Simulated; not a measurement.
## Cost against accuracy in the optics of BiAs (model structure)

How far do the settings move the optical read-outs of BiAs (model structure)? The cell was made here by substitution or stacking, whether or not such a phase is known.

Main program and level: unnamed code; DFT, PBE, plane-wave PAW, default files, scalar-relativistic, independent-particle optical response without local fields.

## 1. The starting structure

The cell holds 2 atoms: 1 Bi and 1 As. Its edges and angles: a = 4.193 Å, b = 4.193 Å, c = 26.672 Å, α = 90.0°, β = 90.0°, γ = 60.0°. All Sb replaced by Bi in a single layer of SbAs. Vacuum lies along c. The height across the vacuum is the one that the program set for its solve, not the one typed.

## 2. Relaxation

Spectra hang on bond lengths, so the cell is first brought to its minimum.

This step: DFT, PBE, plane-wave PAW, default files, scalar-relativistic, relaxation.

input.yaml reads:

```yaml
crystal:
  lattice:
    - [4.19306378, 0.0, 0.0]
    - [2.09653189, 3.63129976, 0.0]
    - [0.0, 0.0, 17.39222307]
  atoms:
    - { symbol: Bi, position: [0.66666667, 0.66666667, 0.54128088] }
    - { symbol: As, position: [0.0, 0.0, 0.45871912] }
  periodic: [true, true, false]
kpoints:
  mp_grid: { grid: [7, 7, 1] }
scf:
  occupations: { method: fermi_dirac, width: 0.05 }
hamiltonian:
  xc: pbe
  pseudopotentials: { kind: paw }
output:
  forces: true
  stress: true
relax:
  f_tol: 0.02
  max_steps: 50
  cell: {}
```

On the command line:

```sh
$ dft run input.yaml --threads 4 --pin off --max-ram 8192MiB --backend cpu --events-out ev --progress --plain --runs-dir out
```

Numbers of over 12 decimals in the logs are rounded to 6 here.

The log of the run:

```text
[...]
--- Relaxed structure (6 steps of the walk, 5 accepted, 1 SCFs on fresh bases) ---
  F+E_penalty+E_count = -17252.48562202 eV   max|allowed force component| = 1.501e-3 eV/Å   (the final SCF, on the basis selected at the relaxed cell)
  cell:  # Å, volume = 369.7670 Å³
    - [4.001032, -1.421318870754934e-17, 0]
    - [2.000516, 3.464996, 0]
    - [0, 0, 26.671865]
  atoms:
    - { symbol: Bi, position: [0.666667, 0.666667, 0.355057] }
    - { symbol: As, position: [0, 1.6961740676972686e-17, 0.297024] }
[key lines of the parts left out:]
SCF converged after 7 iterations
Free energy (F): -17252.485622 eV
Fermi energy:    -4.261103 eV
P = ½ c Tr σ = 0.0047 N/m
```

Run time: 13 s. Hardware: 4 threads of AMD EPYC 9R14 (Zen 4), shared host; peak memory 0.78 GiB.

With the open boundary the program solves in a cell lengthened to 26.7 Å along the normal; volumes below are of that cell.

Relaxation path:

```tsv
step	energy less that of the first step (eV)	largest force component (eV/Å)	volume (Å³)
1	0.0000	0.3752	406.11
2	0.0162	1.2175	382.03
3	-0.0487	0.0798	394.31
4	-0.0727	0.1319	383.73
5	-0.0862	0.0452	368.50
6	-0.0864	0.0013	369.77
7*	-0.0855	0.0015	369.77
```

Relaxation steps marked * repeat the geometry before them on a plane-wave basis chosen anew for their cell, so energy and pressure can jump there. Relaxation step 2 was tried and not accepted.

The run keeps the 6 symmetry operations that it works with, so distortions that break them were not tested.

```tsv
cell as run	before	after	change
a (Å)	4.193	4.001	-4.6 %
b (Å)	4.193	4.001	-4.6 %
```

The atoms that moved most (Å, along periodic axes as changes of fractional coordinates times the final cell, across vacuum about the mean position):

```tsv
atom	dx	dy	dz	length
Bi1	0.000	0.000	0.056	0.056
As2	0.000	0.000	-0.056	0.056
```

The relaxed structure:

```cif
data_structure
_symmetry_space_group_name_H-M 'P 1'
_symmetry_Int_Tables_number 1
_cell_length_a 4.0010
_cell_length_b 4.0010
_cell_length_c 26.6719
_cell_angle_alpha 90.000
_cell_angle_beta 90.000
_cell_angle_gamma 60.000
_cell_volume 369.77
loop_
_atom_site_label
_atom_site_type_symbol
_atom_site_fract_x
_atom_site_fract_y
_atom_site_fract_z
_atom_site_occupancy
Bi1 Bi 0.66667 0.66667 0.35506 1
As2 As 0.00000 0.00000 0.29702 1
```

The relaxation ends with a largest force component of 0.0015 eV/Å.

## 3. Spectrum

With the density converged, the vertical transitions are summed over the zone.

This step: DFT, PBE, plane-wave PAW, default files, scalar-relativistic, independent-particle optical response without local fields.

input.yaml reads:

```yaml
crystal:
  lattice:
    - [4.0010322498, 0.0, 0.0]
    - [2.0005161249, 3.4649955697, 0.0]
    - [0.0, 0.0, 26.6718650939]
  atoms:
    - { symbol: Bi, position: [0.6666666667, 0.6666666667, 0.3550571672] }
    - { symbol: As, position: [0.0, 0.0, 0.2970240805] }
  periodic: [true, true, false]
kpoints:
  mp_grid: { grid: [8, 8, 1] }
scf:
  occupations: { method: fixed }
hamiltonian:
  xc: pbe
  pseudopotentials: { kind: paw }
output:
  optics:
    e_range: [0, 10]
    de: 0.05
    sigma: 0.1
    nscf_kmesh: { grid: [15, 15, 1] }
    bands: { spectra_wanted_up_to: 10 }
```

The log of the run:

```text
[...]
Crystal: 2 atoms, lattice volume = 369.767 Å³
Basis set: ecut = 420 eV, 7289 PW (Γ)
Bands: 19, of which v1, the nominal top of the filled ones, is band 15 counted from 1 (14 counted from 0)
[...]
k-points: 10 of 64 (time reversal used)
[...]
SCF 1 converged in 11 iterations: F = -17252.490427 eV  dr2 = 4.42e-12
[...]
SCF converged after 11 iterations
Free energy (F): -17252.490427 eV
[...]
Fermi energy:    -4.820724 eV
[...]
(head of the table of spectra)
# eps_inf(xx yy zz) = 4.108173 4.108173 2.202911
# eps_inf_bands = all
# eps_inf_summed_bands(xx yy zz) = 4.083196 4.083196 2.177949
# eps_inf_completed(xx yy zz) = 4.108173 4.108173 2.202911
# k_sum = mesh_cells
# eps2_relative_error = 0.0007
# eps_inf_relative_error = 0.0038
# f_sum_n_eff(xx yy zz) = 12.534016 12.534016 12.553007 of n_electrons = 30.000000
# f_sum_n_eff_momentum_only(xx yy zz) = 9.920065 9.920065 9.882297
# n_bands = 48
# n_bands_set_by = photon_energy
# valid_up_to_ev = 15.118029
# evaluated_top_ev = 52.400000
# all_electron_strengths = true
# band_completion = completed
# lanczos_steps = 8
# wanted_up_to_ev = 10.000000
# change_inside_cells = 0.0006 (estimated)
```

Run time: 21 s. Hardware: 4 threads; peak memory 1.3 GiB; 82 s of CPU time.

Numbers from this step:

| Property | Result |
| --- | --- |
| static polarisability along x | 6.597 Å |
| onset (0.5 % absorbance, or the direct gap if higher) | 1.076 eV |
| strongest absorbance peak | 2.322 eV |
| peak absorbance | 18.88 % |
| least direct gap on the mesh | 1.076 eV |
| bands summed | 48 |
| spectra valid up to | 15.12 eV |
| program's estimate of the k-sum error in Im epsilon | 0.07 % |
| electrons in the f-sum | 12.53 |

The absorbance of the free sheet, E ∥ x or y has structure finer than the step of the table below, so its rows give means over 0.5 eV, whole bins alone (the curve runs from 0 to 10 eV). Peaks (eV: height): 2.30: 18.7, 3.40: 18.1, 4.20: 15.0, 7.15: 5.33.

The absorbance of the free sheet, E ∥ x or y by photon energy; means over each step:

photon energy (eV), absorbance of the free sheet, E ∥ x or y (%) and a bar:
```
      0.5        0.0 
      1.0        1.0 ##
      1.5        2.6 #####
      2.0        7.5 ##############
      2.5       15.3 ############################
      3.0       12.8 ########################
      3.5       16.1 ##############################
      4.0       12.4 #######################
      4.5       11.8 ######################
      5.0        8.9 #################
      5.5        4.6 #########
      6.0        3.2 ######
      6.5        2.2 ####
      7.0        3.9 #######
      7.5        4.4 ########
      8.0        4.1 ########
      8.5        2.8 #####
      9.0        3.2 ######
      9.5        3.8 #######
```

## 4. Line width, 0.03 eV

Only the lines' width or shape changes, not the transitions.

Changes to input.yaml since step 3:

```diff
@@ -20,3 +20,3 @@
     de: 0.05
-    sigma: 0.1
+    sigma: 0.03
     nscf_kmesh: { grid: [15, 15, 1] }
```

The log of the run:

```text
[...]
Crystal: 2 atoms, lattice volume = 369.767 Å³
Basis set: ecut = 420 eV, 7289 PW (Γ)
Bands: 19, of which v1, the nominal top of the filled ones, is band 15 counted from 1 (14 counted from 0)
[...]
k-points: 10 of 64 (time reversal used)
[...]
SCF 1 converged in 11 iterations: F = -17252.490427 eV  dr2 = 4.42e-12
[...]
SCF converged after 11 iterations
Free energy (F): -17252.490427 eV
[...]
Fermi energy:    -4.820724 eV
[...]
(head of the table of spectra)
# eps_inf(xx yy zz) = 4.105404 4.105404 2.202649
# eps_inf_bands = all
# eps_inf_summed_bands(xx yy zz) = 4.079651 4.079651 2.176840
# eps_inf_completed(xx yy zz) = 4.105404 4.105404 2.202649
# k_sum = mesh_cells
# eps2_relative_error = 0.0013
# eps_inf_relative_error = 0.0039
# f_sum_n_eff(xx yy zz) = 12.371088 12.371088 12.387950 of n_electrons = 30.000000
# f_sum_n_eff_momentum_only(xx yy zz) = 9.848650 9.848650 9.810504
# n_bands = 46
# n_bands_set_by = photon_energy
# valid_up_to_ev = 14.797591
# evaluated_top_ev = 51.750000
# all_electron_strengths = true
# band_completion = completed
# lanczos_steps = 8
# wanted_up_to_ev = 10.000000
# change_inside_cells = 0.0007 (estimated)
```

Elapsed: 21 s, on 4 threads; peak memory 1.3 GiB.

This step gave:

```
static polarisability along x                       : 6.591 Å
strongest absorbance peak                           : 2.295 eV
peak absorbance                                     : 21.90 %
bands summed                                        : 46
spectra valid up to                                 : 14.80 eV
program's estimate of the k-sum error in Im epsilon : 0.13 %
electrons in the f-sum                              : 12.37
```

The absorbance of the free sheet has structure finer than the step of the table below, so its rows give means over 0.25 eV, whole bins alone (the curve runs from 0 to 10 eV). Peaks (eV: height): base run 2.300: 18.7, 3.400: 18.1, 4.200: 15.0, 7.150: 5.33; line width, 0.03 eV 2.300: 21.9, 3.400: 18.7, 4.250: 16.8, 7.100: 6.22.

The runs together. Absorbance of the free sheet against photon energy; means over each step:

```tsv
photon energy (eV)	base run (%)	line width, 0.03 eV (%)
0.75	0.00104	0
1.00	0.673	0.584
1.25	2.58	2.70
1.50	2.62	2.60
1.75	2.92	2.74
2.00	7.00	6.97
2.25	15.6	15.9
2.50	15.4	15.2
2.75	11.6	11.4
3.00	11.9	11.3
3.25	17.1	17.4
3.50	16.8	17.0
3.75	12.4	12.1
4.00	11.8	11.6
4.25	14.0	14.3
4.50	11.7	11.7
4.75	9.99	9.87
5.00	9.00	9.03
5.25	7.60	7.70
5.50	4.38	4.21
5.75	2.42	2.27
6.00	3.57	3.72
6.25	2.86	2.87
6.50	2.05	1.99
6.75	2.30	2.27
7.00	4.00	4.05
7.25	5.13	5.17
7.50	4.28	4.24
7.75	4.57	4.63
8.00	4.12	4.06
8.25	3.08	3.07
8.50	2.80	2.79
8.75	2.75	2.73
9.00	3.12	3.06
9.25	3.75	3.86
9.50	3.62	3.58
9.75	3.93	3.92
```

The static polarisability hardly moves (6.597 to 6.591 Å), the least direct gap stays at 1.08 eV, the onset stays at 1.08 eV and the strongest peak goes from 2.32 to 2.30 eV, at about the same cost.

## 5. Sum at the mesh points, 13×13×1

How good is the plain sum over mesh points?

Changes to input.yaml since step 4:

```diff
@@ -20,4 +20,5 @@
     de: 0.05
-    sigma: 0.03
-    nscf_kmesh: { grid: [15, 15, 1] }
+    sigma: 0.1
+    nscf_kmesh: { grid: [13, 13, 1] }
+    kdotp_interpolation: "off"
     bands: { spectra_wanted_up_to: 10 }
```

The log of the run:

```text
[...]
Crystal: 2 atoms, lattice volume = 369.767 Å³
Basis set: ecut = 420 eV, 7289 PW (Γ)
Bands: 19, of which v1, the nominal top of the filled ones, is band 15 counted from 1 (14 counted from 0)
[...]
k-points: 10 of 64 (time reversal used)
[...]
SCF 1 converged in 11 iterations: F = -17252.490427 eV  dr2 = 4.42e-12
[...]
SCF converged after 11 iterations
Free energy (F): -17252.490427 eV
[...]
Fermi energy:    -4.820724 eV
[...]
(head of the table of spectra)
# eps_inf(xx yy zz) = 4.325615 4.325615 2.203055
# eps_inf_bands = all
# eps_inf_summed_bands(xx yy zz) = 4.300614 4.300614 2.178011
# eps_inf_completed(xx yy zz) = 4.325615 4.325615 2.203055
# k_sum = mesh_points (output.optics.kdotp_interpolation: off)
# eps_inf_relative_error = 0.0768
# f_sum_n_eff(xx yy zz) = 12.572144 12.572144 12.541746 of n_electrons = 30.000000
# f_sum_n_eff_momentum_only(xx yy zz) = 9.963003 9.963003 9.876966
# n_bands = 48
# n_bands_set_by = photon_energy
# valid_up_to_ev = 15.361373
# evaluated_top_ev = 52.250000
# all_electron_strengths = true
# band_completion = completed
# lanczos_steps = 8
# wanted_up_to_ev = 10.000000
```

Wall time 11 s (4 threads); peak memory 0.9 GiB.

Read-outs, printed or worked out from the files:

- static polarisability along x: 7.059 Å
- bands summed: 48
- spectra valid up to: 15.36 eV
- electrons in the f-sum: 12.57

The sum runs over mesh points 0.14 Å⁻¹ apart with no interpolation, so peaks are partly noise of the mesh and static values carry its error.

The absorbance of the free sheet has structure finer than the step of the table below, so its rows give means over 0.25 eV, whole bins alone (the curve runs from 0 to 10 eV). Peaks (eV: height): base run 2.300: 18.7, 3.400: 18.1, 4.200: 15.0, 7.150: 5.33; sum at the mesh points, 13×13×1 1.100: 6.45, 1.750: 10.1, 2.250: 22.5, 2.850: 18.0, 3.200: 19.8, 4.200: 14.1, 4.950: 12.3.

The runs together. The absorbance of the free sheet by photon energy; means over each step:

```tsv
photon energy (eV)	base run (%)	sum at the mesh points, 13×13×1 (%)
0.50	0	0
0.75	0.00104	0.0189
1.00	0.673	3.41
1.25	2.58	1.39
1.50	2.62	0.272
1.75	2.92	6.85
2.00	7.00	3.95
2.25	15.6	17.4
2.50	15.4	13.7
2.75	11.6	10.2
3.00	11.9	13.3
3.25	17.1	17.2
3.50	16.8	15.3
3.75	12.4	14.2
4.00	11.8	11.4
4.25	14.0	13.1
4.50	11.7	12.3
4.75	9.99	8.89
5.00	9.00	10.3
5.25	7.60	7.15
5.50	4.38	4.04
5.75	2.42	2.98
6.00	3.57	3.11
6.25	2.86	3.19
6.50	2.05	1.95
6.75	2.30	2.18
7.00	4.00	4.26
7.25	5.13	4.47
7.50	4.28	5.27
7.75	4.57	3.88
8.00	4.12	4.11
8.25	3.08	3.58
8.50	2.80	2.32
8.75	2.75	2.80
9.00	3.12	3.28
9.25	3.75	3.57
9.50	3.62	3.91
9.75	3.93	3.62
```

The static polarisability goes from 6.60 to 7.06 Å and the least direct gap stays at 1.08 eV, in 50 % of the base run's time.

## 6. The ladder

Times are for 4 threads of AMD EPYC 9R14 (Zen 4), shared host. The series side by side:

```tsv
no.	run	static polarisability along x (Å)	least direct gap on the mesh (eV)	time	memory (GiB)
1	spectrum	6.597	1.076	21 s	1.3
2	line width, 0.03 eV	6.591	1.076	21 s	1.3
3	sum at the mesh points, 13×13×1 (k not converged)	7.059	1.076	11 s	0.90
```

## 7. Results

```json
{"static polarisability along x": "6.60 Å", "onset (0.5 % absorbance, or the direct gap if higher)": "1.08 eV", "strongest absorbance peak": "2.32 eV", "peak absorbance": "18.9 %"}
```

**Reading.** The static polarisability moves most in “sum at the mesh points, 13×13×1” (+7 %). It changes by under 1 % in “line width, 0.03 eV”. Lines 0.1 eV wide carry a tail of absorption under the direct gap, past the threshold already at 1.01 eV. Across the runs of step 6 the static polarisability along x runs from 6.59 Å (line width, 0.03 eV) to 7.06 Å (sum at the mesh points, 13×13×1 (k not converged)), while the wall time spans a factor of 2.0. Excitons and phonon-assisted transitions are missing, and so are local fields; PBE gaps are as a rule too small, which pulls the onset down and the polarisability up, while the missing spin-orbit coupling works the other way with such heavy atoms. In the base run ε includes the program's bounded estimate of what the bands above those summed add. Spin-orbit coupling is left out although heavy atoms are present. In the base run the cell is 26.7 Å high, and the in-plane polarisability is (ε − 1) times that height over 4π; a run in another cell uses its own height.

[Logs are printed without paths, hosts, clocks, repeated set-up lines and the standing remarks that a program may print on its own settings, such as how far it seeks lower states.]

[Hosts, paths, dates, database ids (printed as entryN), source tags and the programs' standing remarks are cut or masked in the printed files.]
